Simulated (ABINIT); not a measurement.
Two runs on MgO2 (R-3m).

It takes space group R-3m (No. 166, trigonal). Conventional cell: a = 3.210 Å, b = 3.210 Å, c = 10.482 Å, α = 90.00°, β = 90.00°, γ = 120.00°. Nearest to Mg lie 6 O at 2.11 Å. Nearest to O lie 1 O at 1.49 Å and 3 Mg at 2.11 Å. Farther neighbours and most contacts between anions are not listed.

```
Mg O
1.0
     1.60476    0.92651    3.49398
    -1.60476    0.92651    3.49398
     0.00000   -1.85302    3.49398
Mg O
1 2
Direct
  0.00000 0.00000 0.00000
  0.42879 0.42879 0.42879
  0.57121 0.57121 0.57121
```

The cell and positions are those that the Materials Project relaxed with its own functionals (PBE, PBE+U or r2SCAN), kept fixed.

The first (ABINIT, G0W0 on LDA, norm-conserving files, 4×4×4 mesh, 48 bands, screening to 130.6 eV, Godby-Needs plasmon pole) moved the gap on the mesh from 2.14 eV to 5.02 eV.

**Question.** What gap does the second give (ABINIT, evGW0 on LDA, norm-conserving files, 4×4×4 mesh, 48 bands, screening to 130.6 eV, Godby-Needs plasmon pole, carried to self-consistency)?

5.52 eV, that is +0.50 eV from the first. Updating the levels in G widens the gap a little.

The 4×4×4 mesh is coarse for this cell, which bears on the long-range parts of exchange and screening.

Wall times in the study that this comes from, which may hold more runs than are used here (ABINIT, LDA, MgO2, 3 atoms, cutoff 38 Ha), all on 8 MPI ranks of Intel Xeon Platinum 8375C at 2.90GHz (Ice Lake), shared host:

| run | k-mesh | bands | screening cutoff | frequencies | runs | wall time |
| --- | --- | --- | --- | --- | --- | --- |
| SCF | 8×8×8 | – | – | – | 1 | 37 s |
| states at fixed density | 4×4×4 | 52 | – | – | 1 | 14 s |
| screening | 4×4×4 | 48 | 4.8 Ha | plasmon pole | 1 | 30 s |
| G0W0 self-energy | 4×4×4 | 48 | 4.8 Ha | plasmon pole | 1 | 6.7 s |
| evGW0 self-energy, one cycle | 4×4×4 | 48 | 4.8 Ha | plasmon pole | 3 | 50 to 68 s each |

Each time is that of one step. Some steps read the files of earlier runs, which need not all be listed here.

[Paths, hosts, dates, memory and timing lines, banners, echoed tables and standing remarks are left out of the program output.]

[Logs are printed without paths, hosts, clocks, repeated set-up lines and the standing remarks that a program may print on its own settings, such as how far it seeks lower states.]

[Runs of the session that timed out or met a known fault of the program may be left out.]

[Hosts, paths, dates, database ids (printed as entryN), source tags and the programs' standing remarks are cut or masked in the printed files.]

[G0W0 gaps are taken among the corrected bands and points alone; a level outside them can change the order at an edge.]

[Where the unnamed code stands beside ABINIT at settings called matched, ABINIT's density can come from a denser mesh and the files from another edition; pairs whose starting gaps differed by over 0.03 eV were left out, so agreement reads better than it is.]
